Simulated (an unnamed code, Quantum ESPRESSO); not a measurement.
# AlN (Fm-3m): third-order response, part 3 of 3

Wanted: vibrational spectra of AlN (Fm-3m) from linear and non-linear response.

Quantum ESPRESSO 8.0 development, patched; DFT LDA, scalar-relativistic, plane waves, PseudoDojo norm-conserving pseudopotentials.

So far, mean static dielectric tensor (ions relaxed, fixed cell): step 6 (modes with the sum rule) 17.2. The relaxed cell has a = 4.003 Å (conventional setting).

## (8) Sum rules set otherwise (asr crystal)

The rule can be imposed in more than one way; the choices should agree where the raw error is small.

The input, dynmat.in:

```
&input
   fildyn = 'g.dyn'
   asr = 'crystal'
   fileig = 'dynmat.eig'
   lperm = .true.
/
```

The run is started by

```sh
dynmat.x -in dynmat.in > dynmat.out
```

Log:

```text
[banner, memory and clock lines left out]
Program DYNMAT v.8.0dev

     Reading Dynamical Matrix from file g.dyn
     ...Force constants read
     ...epsilon and Z* read
     ...Raman cross sections read
     Acoustic Sum Rule: || Z*(ASR) - Z*(orig)|| =    1.310462E-02
     Acoustic Sum Rule: ||dyn(ASR) - dyn(orig)||=    9.812595E-06
     A direction for q was not specified:TO-LO splitting will be absent

     Polarizability (A^3 units)
     multiply by 0.429315 for Clausius-Mossotti correction (not under assume_isolated = 'mt')
         5.090386    0.000000    0.000000
         0.000000    5.090386   -0.000000
         0.000000   -0.000000    5.090386

     IR activities are in (D/A)^2/amu units

# mode   [cm-1]    [THz]      IR
    1      0.00    0.0000    0.0000
    2      0.00    0.0000    0.0000
    3      0.00    0.0000    0.0000
    4    483.73   14.5018   21.4977
    5    483.73   14.5018   21.4977
    6    483.73   14.5018   21.4977

Electronic dielectric permittivity tensor (relative, adimensional)
         4.987881    0.000000    0.000000
         0.000000    4.987881   -0.000000
         0.000000   -0.000000    4.987881

 ... with zone-center polar mode contributions
        17.203757    0.000000    0.000000
         0.000000   17.203757    0.000000
         0.000000    0.000000   17.203757
```

Zone-centre frequencies as printed; negative means imaginary. Modes:

| mode | frequency (cm⁻¹) |
| --- | --- |
| 1 | 0 |
| 2 | 0 |
| 3 | 0 |
| 4 | 483.7 |
| 5 | 483.7 |
| 6 | 483.7 |

Against the first rule no mode moves by more than 0.1 cm⁻¹.

## (9) The LO-TO splitting (1 0 0)

A longitudinal polar mode sets up a macroscopic field that stiffens it; the term hangs on the direction from which q goes to zero.

The input, dynmat.in:

```
&input
   fildyn = 'g.dyn'
   asr = 'simple'
   fileig = 'dynmat.eig'
   q(1) = 1.0
   q(2) = 0.0
   q(3) = 0.0
/
```

The run is started by

```sh
dynmat.x -in dynmat.in > dynmat.out
```

Log:

```text
[banner, memory and clock lines left out]
Program DYNMAT v.8.0dev

     Reading Dynamical Matrix from file g.dyn
     ...Force constants read
     ...epsilon and Z* read
     ...Raman cross sections read

     Polarizability (A^3 units)
     multiply by 0.429315 for Clausius-Mossotti correction (not under assume_isolated = 'mt')
         5.090386    0.000000    0.000000
         0.000000    5.090386   -0.000000
         0.000000   -0.000000    5.090386

     IR activities are in (D/A)^2/amu units

# mode   [cm-1]    [THz]      IR
    1     -0.00   -0.0000    0.0000
    2      0.00    0.0000    0.0000
    3      0.00    0.0000    0.0000
    4    483.73   14.5019   21.4977
    5    483.73   14.5019   21.4977
    6    898.37   26.9325   21.4977
```

This step gave:

```
highest mode moved by the LO-TO term : 898.4 cm⁻¹
```

Zone-centre frequencies as printed; negative means imaginary. Modes:

| mode | frequency (cm⁻¹) |
| --- | --- |
| 1 | 0 |
| 2 | 0 |
| 3 | 0 |
| 4 | 483.7 |
| 5 | 483.7 |
| 6 | 898.4 |

The field moves one mode, from 484 to 898 cm⁻¹; the others stay.

## (10) A second program

A second program on the same cell, potentials, cutoff and meshes tests the implementation of the phonon response, not its convergence. Its field response is summed in its own way. Its k mesh is centred on Γ.

This step: DFT LDA, scalar-relativistic, plane waves, PseudoDojo norm-conserving pseudopotentials (unnamed code).

The input, input.yaml:

```yaml
crystal:
  lattice:
    - [-2.001686801, 0.0, 2.001686801]
    - [0.0, 2.001686801, 2.001686801]
    - [-2.001686801, 2.001686801, 0.0]
  atoms:
    - { symbol: Al, position: [0.5, 0.5, 0.5] }
    - { symbol: "N", position: [0.0, 0.0, 0.0] }
kpoints:
  mp_grid: { grid: [8, 8, 8] }
hamiltonian:
  xc: lda
  pseudopotentials: { kind: nc, accuracy: standard }
scf:
  occupations: { method: fixed }
output:
  eigenvalues: true
basis:
  ecutwfc: 1142.878
phonons:
  method: dfpt
  dielectric: true
  rigid_motions: translations
  raman: true
```

The run is started by

```sh
dft run input.yaml --threads 2 --pin off --max-ram 4096MiB --backend cpu --events-out ev --progress --plain --runs-dir out
```

Log:

```text
Warning: basis.ecutwfc = 1142.878 eV is below the records' recommended 1142.878222 eV, and the density's cutoff is lower with it unless basis.ecutrho_ratio is high enough to keep the records' density cutoff: compare with a run at a higher cutoff
Engine: dft, x86_64-unknown-linux-gnu
Pseudopotentials: kind: nc
Pseudopotential: Al, nc, valence charge 3, recommended cutoff 598.650497 eV (normal), Al.nc.paw (PseudoDojo's, or run here from an input of PseudoDojo's; its table is named by hamiltonian.pseudopotentials.accuracy)
Pseudopotential: N, nc, valence charge 5, recommended cutoff 1142.878222 eV (normal), N.nc.paw (PseudoDojo's, or run here from an input of PseudoDojo's; its table is named by hamiltonian.pseudopotentials.accuracy)
Functional definition: SPW92
  exchange = slater_x
  correlation = pw_c
Crystal: 2 atoms, lattice volume = 16.041 Å³
Basis set: ecut = 1142.878 eV, 1411 PW (Γ), exchange–correlation on 64×64×64 points (8 copies of the dense FFT grid, shifted against one another)
Bands: 8, of which v1, the nominal top of the filled ones, is band 4 counted from 1 (3 counted from 0)
Symmetry: 48 space group operations
k-points: 59 of 512 (irreducible under 8 space group operations, time reversal used)
Non-local potential: Al, projectors of the file, l = 0: 2, l = 1: 2, l = 2: 2
Non-local potential: N, projectors of the file, l = 0: 2, l = 1: 2
Initial density: superposition of atomic densities (chi_scale 0.1, normalization cell, long waves kept (reshape's long-wave potential 0.00 eV rms))
Initial wavefunctions: pseudopotential atomic-orbital guess
Functional: x = slater, c = lda
SCF iter   1: F=—  HF=-350.451257 eV  |F-HF|=—  |Δ(HF+E_count)|=         —  Δρ=1.44e-1  dr2=3.55e0  ethr=3.10e-3  ⟨swp⟩=5.4  Hψ=3275  notcnv=0  defer=99
preconditioner: auto → none  [insulator: Δε(μ)=6.844 eV  Ē_g=17.966 eV  n_scr=0 (ndim 8)  ℏωp=26.2 eV  f_vac=0.000  ε∞_Penn≈3.1]
SCF iter   2: F=—  HF=-349.397643 eV  |F-HF|=—  |Δ(HF+E_count)|=    1.05e0  Δρ=6.16e-2  dr2=3.14e-1  ethr=3.10e-3  ⟨swp⟩=3.0  Hψ=1506  notcnv=0  defer=110
SCF iter   3: F=—  HF=-349.307504 eV  |F-HF|=—  |Δ(HF+E_count)|=   9.01e-2  Δρ=1.91e-2  dr2=2.67e-2  ethr=3.10e-3  ⟨swp⟩=2.4  Hψ=862  notcnv=0  defer=100
SCF iter   4: F=—  HF=-349.300545 eV  |F-HF|=—  |Δ(HF+E_count)|=   6.96e-3  Δρ=6.72e-4  dr2=1.88e-5  ethr=3.34e-4  ⟨swp⟩=2.0  Hψ=594  notcnv=0  defer=112
SCF iter   5: F=—  HF=-349.300564 eV  |F-HF|=—  |Δ(HF+E_count)|=   1.82e-5  Δρ=1.34e-4  dr2=1.16e-6  ethr=2.35e-7  ⟨swp⟩=2.0  Hψ=714  notcnv=0  defer=112
SCF iter   6: F=—  HF=-349.300564 eV  |F-HF|=—  |Δ(HF+E_count)|=   1.66e-7  Δρ=6.51e-6  dr2=6.68e-9  ethr=1.45e-8  ⟨swp⟩=2.3  Hψ=680  notcnv=0  defer=23
SCF iter   7: F=-349.300564 eV  HF=-349.300564 eV  |F-HF|=1.91e-11  |Δ(HF+E_count)|=   1.72e-9  Δρ=4.61e-7  dr2=2.77e-11  ethr=1.25e-12  ⟨swp⟩=7.7  Hψ=3582  notcnv=0
SCF 1 converged in 7 iterations: F = -349.300564 eV  dr2 = 2.77e-11
DFPT response loops at Γ: preconditioner auto → none (the input reference at scf.mixing.eps_inf says where Resta's filter doesn't serve); β = 0.50; Broyden in place of MSR1
── the response to a field inside a basis, on 14×14×14 k-points: an SCF that follows is theirs, and a resumed run solves both again ──
Bands: 5, of which v1, the nominal top of the filled ones, is band 4 counted from 1 (3 counted from 0)
k-points: 280 of 2744 (irreducible under 12 space group operations)
Initial density: handed on by an earlier stage of this run
Initial wavefunctions: pseudopotential atomic-orbital guess (no wavefunctions were taken with the density)
Eigensolver: Dense (280 Hₖ)
SCF iter   1: F=—  HF=-349.300118 eV  |F-HF|=—  |Δ(HF+E_count)|=         —  Δρ=8.29e-5  dr2=4.94e-7  ethr=1.00e-1
preconditioner: auto → none  [insulator: Δε(μ)=4.869 eV  Ē_g=13.862 eV  n_scr=0 (ndim 8)  ℏωp=26.2 eV  f_vac=0.001  ε∞_Penn≈4.6]
SCF iter   2: F=—  HF=-349.300118 eV  |F-HF|=—  |Δ(HF+E_count)|=   3.52e-8  Δρ=3.79e-5  dr2=6.08e-8  ethr=6.18e-9
SCF iter   3: F=—  HF=-349.300118 eV  |F-HF|=—  |Δ(HF+E_count)|=   2.44e-8  Δρ=2.03e-5  dr2=1.02e-8  ethr=7.60e-10
SCF iter   4: F=—  HF=-349.300118 eV  |F-HF|=—  |Δ(HF+E_count)|=   1.96e-8  Δρ=2.14e-6  dr2=1.19e-10  ethr=1.27e-10
SCF iter   5: F=-349.300118 eV  HF=-349.300118 eV  |F-HF|=3.98e-13  |Δ(HF+E_count)|=  2.19e-10  Δρ=1.07e-7  dr2=3.62e-13  ethr=1.49e-12
SCF 1 converged in 5 iterations: F = -349.300118 eV  dr2 = 3.62e-13
DFPT response loops at Γ: mixed as the last ones told, above
DFPT response loops at Γ: mixed as the last ones told, above
SCF converged after 7 iterations
Free energy (F): -349.300564 eV
Harris-Foulkes:  -349.300564 eV  (|F-HF|=1.91e-11)
Internal energy: -349.300564 eV  (E = F + TS)
E sigma→0 (E₀):  -349.300564 eV
Fermi energy:    11.325815 eV
--- Per-component energies (eV) ---
  E_band       = 39.169968
  E_kinetic    = 228.949673
  E_local      = -160.076657  (includes V_loc(G=0)·N_el)
  E_nonlocal   = -21.194889
  E_hartree    = 59.908469
  E_xc         = -117.742416
  E_vxc        = -128.325026  (∫ρ·V_xc dr)
  E_ewald      = -339.144743
  E_smearing   = -0.000000  (= −TS)
  E_closure    = 0.000000  (closes the sum)
  Σ components = -349.300564   (vs F -349.300564, Δ=0.00e0)
--- Band table (eV; the first three rows and the last of 59) ---
  k-point 0: bands = ["-6.3380", "11.3258", "11.3258", "11.3258", "17.5352", "23.5254", "23.5254", "23.5254"]
  k-point 1: bands = ["-6.0063", "9.8423", "11.1306", "11.1306", "18.3260", "22.3763", "23.9619", "23.9619"]
  k-point 2: bands = ["-5.0581", "6.9487", "10.7076", "10.7076", "18.5026", "22.6318", "23.7422", "23.7422"]
  k-point 58: bands = ["-1.8144", "3.7195", "8.4408", "8.4408", "16.0952", "16.5389", "25.5610", "28.7425"]
--- Phonons (Γ-DFPT): 2 representative perturbations + reference, on 59 of 512 k-points (Σ response iterations 5) ---
  k mesh reduced under 8 symmetry operations, with k and −k counted as one. Each operation leaves every solved perturbation unchanged. A smaller set is not considered because the run solves the response to a homogeneous field
  ASR residual: 8.643e-5 → 0.000e0 eV/Å²; symmetrization residual: 3.621e-7 eV/Å²
  ASR residual per site (eV/Å²): 3.08e-5 8.64e-5
  Γ frequencies (cm⁻¹): 0.00 0.00 0.00 483.73 483.73 483.73
  ε∞ (high-frequency dielectric tensor):
        4.954041     0.000000    -0.000000
        0.000000     4.954041     0.000000
       -0.000000     0.000000     4.954041
  ε⁰ (static dielectric tensor: ions relaxed, cell fixed):
       17.131837     0.000000    -0.000000
        0.000000    17.131837    -0.000000
       -0.000000    -0.000000    17.131837
  ε⁰ − ε∞ (ionic part):
       12.177796    -0.000000    -0.000000
       -0.000000    12.177796    -0.000000
       -0.000000    -0.000000    12.177796
  softest optical mode at Γ: 483.73 cm⁻¹; the repairs (sum rule, projections) moved no ω² at Γ by more than (1.31 cm⁻¹)²
  Born effective charges Z* (e; rows j = field, columns β = displacement):
    site 0:
         2.92658    0.00000   -0.00000
        -0.00000    2.92658    0.00000
         0.00000   -0.00000    2.92658
    site 1:
        -2.92658   -0.00000    0.00000
         0.00000   -2.92658   -0.00000
        -0.00000    0.00000   -2.92658
  Z* charge neutrality: 1.246e-4 e pre-enforcement
  solved inside a basis spanned on kpoints, on 14×14×14 k-points: ε∞ is read to err by 1.2e-2, Z* by 9.2e-3 e (field_mesh: kpoints solves on kpoints); Z* is corrected for what the basis lacks
  Raman tensors (in the event stream and the table raman_tensors.tsv): an entry may err by 1.2e-4 Å², one of the second-order susceptibility by 7.5e-20 pm/V (basis, points and sum rule); their sum over the sites missed zero by 5.153e-21 Å² ahead of its enforcement
  optical modes at Γ without the LO–TO term, one row a degenerate level:
      ω (cm⁻¹)  modes    IR ((D/Å)²/amu)  static Raman (Å⁴/amu)  depolarisation
        483.73      3            64.2916                 0.0000               —
  optical modes at Γ + LO–TO along q̂ = [1.0000, 0.0000, 0.0000]:
      ω (cm⁻¹)  modes    IR ((D/Å)²/amu)  static Raman (Å⁴/amu)  depolarisation
        483.73      2            42.8610                 0.0000               —
        899.55      1            21.4305                 0.0000               —
  optical modes at Γ + LO–TO along q̂ = [0.0000, 1.0000, 0.0000]:
      ω (cm⁻¹)  modes    IR ((D/Å)²/amu)  static Raman (Å⁴/amu)  depolarisation
        483.73      2            42.8610                 0.0000               —
        899.55      1            21.4305                 0.0000               —
  optical modes at Γ + LO–TO along q̂ = [0.0000, 0.0000, 1.0000]:
      ω (cm⁻¹)  modes    IR ((D/Å)²/amu)  static Raman (Å⁴/amu)  depolarisation
        483.73      2            42.8610                 0.0000               —
        899.55      1            21.4305                 0.0000               —
```

The job ended after 63 s (2 threads; peak memory 0.95 GiB).

Read from the output:

- sum-rule residual before enforcement: 8.64e-5 eV/Å²
- miss of the charge sum rule: 1.25e-4 e
- estimated error of the dielectric tensor: 0.01226
- estimated error of the Born charges: 0.009246 e
- mean high-frequency dielectric constant: 4.954
- largest Born charge in size (third of the trace): 2.927 e
- mean static dielectric constant: 17.13
- highest mode moved by the LO-TO term: 899.5 cm⁻¹

Transverse modes. Lines of the infrared spectrum (strongest = 100):

```csv
position (cm⁻¹),label,"IR intensity ((D/Å)²/amu), degenerate modes summed, relative"
484,T1u,100
```

## (11) The two compared: QE PseudoDojo and the unnamed code, PseudoDojo

Worked out from the results:

```yaml
root_mean_square_difference: 0 cm⁻¹
largest_difference: 0 cm⁻¹
```

Frequencies side by side, by row:

```csv
q (reciprocal lattice),mode,QE PseudoDojo (cm⁻¹),"unnamed code, PseudoDojo (cm⁻¹)"
0 0 0,1,0,0
0 0 0,2,0,0
0 0 0,3,0,0
0 0 0,4,483.7,483.7
0 0 0,5,483.7,483.7
0 0 0,6,483.7,483.7
```

The two runs side by side. Further quantities:

```
                                                                               quantity  QE PseudoDojo  unnamed, PseudoDojo
                                                                                mean ε∞          4.988               4.954
largest Born charge in size (e; the first before, the second after the charge sum rule)          2.937               2.927
                                                       summed IR intensity ((D/Å)²/amu)          64.49               64.29
```

At the zone centre the largest difference (acoustic modes at Γ apart) is 0.002 % of the highest mode.

## (12) What came out

- space group after relaxation: Fm-3m
- volume per atom: 8.02 Å³
- gap on the k-mesh: 4.77 eV
- highest optical zone-centre mode (no LO-TO term): 483.7 cm⁻¹
- highest mode moved by the LO-TO term: 898.4 cm⁻¹
- mean high-frequency dielectric constant: 4.99
- largest Born charge in size (third of the trace): 2.94 e
- mean static dielectric constant: 17.2
- imaginary optical modes at the zone centre (no q mesh in this session): none
- largest difference from the unnamed code, PseudoDojo: 0 cm⁻¹

No mode is Raman active in this structure; the strongest infrared line lies at 484 cm⁻¹. At the LDA level the optical modes of AlN (Fm-3m) at the zone centre (no LO-TO term) lie at 484 cm⁻¹. Along the directions run, the highest mode that the macroscopic field moves lies at 898 cm⁻¹. Lattice motion raises the mean dielectric constant from 4.988 to 17.20. The Born charge of Al is 2.926 e against a formal charge of +3, close to the ionic value. The Lyddane-Sachs-Teller relation holds: (ωLO/ωTO)² is 3.45 and ε₀/ε∞ is 3.45. QE PseudoDojo and the unnamed code, PseudoDojo agree to 0.01 cm⁻¹ (0.002 % of the highest mode compared) on all solved modes but the acoustic ones at Γ, without the LO-TO term. The highest LO mode, which hangs on the field response, is 898 against 900 cm⁻¹. These are harmonic frequencies at zero temperature: anharmonic shifts and linewidths and thermal expansion are left out. The build is a development version in which the Raman tensors of release 7.5 are mended; dynmat.x leaves out the electro-optic term of LO lines. The structure comes from a database and need not be the phase that is stable at ambient conditions.

[Host names and launcher messages were left out of these logs when they were recorded.]

[Logs are printed without paths, hosts, clocks, repeated set-up lines and the standing remarks that a program may print on its own settings, such as how far it seeks lower states.]

[Hosts, paths, dates, database ids (printed as entryN), source tags and the programs' standing remarks are cut or masked in the printed files.]
